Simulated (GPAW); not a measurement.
# The P K excitation threshold of BP (P6_3mc) under uniform strain

For each volume the threshold was computed as E(hole) − E(ground) plus the lowest empty eigenvalue of the hole cell (GPAW, LDA, 12-atom cell, total energies on 4×4×4 k points, the eigenvalue on 5×5×5, hole spin-paired). The values are raw, 16 eV above the value with the free atom's term for the hole's spin taken off; only their change is used. The threshold is the spectrum's zero, where absorption may be weak, not the visible edge.

| volume | ln(V/V₀) | threshold (eV) |
| --- | --- | --- |
| V × 0.94 | -0.06188 | 2148.089 |
| V × 0.97 | -0.03046 | ? |
| V × 1 | +0.00000 | 2148.316 |
| V × 1.03 | +0.02956 | 2148.418 |
| V × 1.06 | +0.05827 | 2148.445 |

Fit a straight line in ln(V/V₀), give its slope, and predict the threshold at V × 0.97.

The means of the given rows are x̄ = +0.00649 and Ē = 2148.317 eV. Σ(x − x̄)(E − Ē) = 0.02455 and Σ(x − x̄)² = 0.00793, so the slope is +3.10 eV, and the line passes the given rows within 0.032 eV. At x = -0.03046 it gives 2148.317 + (+3.10) × (-0.03695) = 2148.203 eV. The run gives 2148.207 eV, a miss of -0.004 eV over a total move of +0.356 eV. The rows bend away from the line, so the slope is only a mean over the range. It stands for the clamped-ion volume deformation potential of the lowest empty level of the hole cell on this mesh (the hole may pull it below the band edge) against the P 1s level, with the hole's relaxation included: the threshold rises by 0.031 eV for 1 % of expansion. The charged cell's image error also scales with the cell's size and isn't taken out.

Wall times in the study that this comes from, which may hold more runs than are used here (GPAW, LDA, BP, cutoff 430 eV), all on 4 MPI ranks of Intel Xeon Platinum 8488C (Sapphire Rapids), shared host:

| run | atoms | k-mesh | spectrum's k-mesh | empty bands | core hole | wall time |
| --- | --- | --- | --- | --- | --- | --- |
| SCF | 4 | 9×9×5 | – | – | – | 5.3 s |
| core-level spectrum | 12 | 4×4×4 | 5×5×5 | 86 | FCH | 80 s |
| core-level spectrum | 12 | 4×4×4 | 5×5×5 | 81 | FCH | 76 s |
| core-level spectrum | 12 | 4×4×4 | 5×5×5 | 84 | FCH | 79 s |
| core-level spectrum | 12 | 4×4×4 | 5×5×5 | 89 | FCH | 86 s |
| core-level spectrum | 12 | 4×4×4 | 5×5×5 | 91 | FCH | 83 s |

[Hosts, paths, dates, database ids (printed as entryN), source tags and the programs' standing remarks are cut or masked in the printed files.]

[Lists of maxima count a maximum above −3 eV only where it reaches 4 % of the highest in the window and stands out from its surroundings by 2 % of it (1.5 % where it reaches 55 %); shoulders and weaker maxima are passed over, and of the rest the first, up to two pre-edge ones and the few strongest are named.]
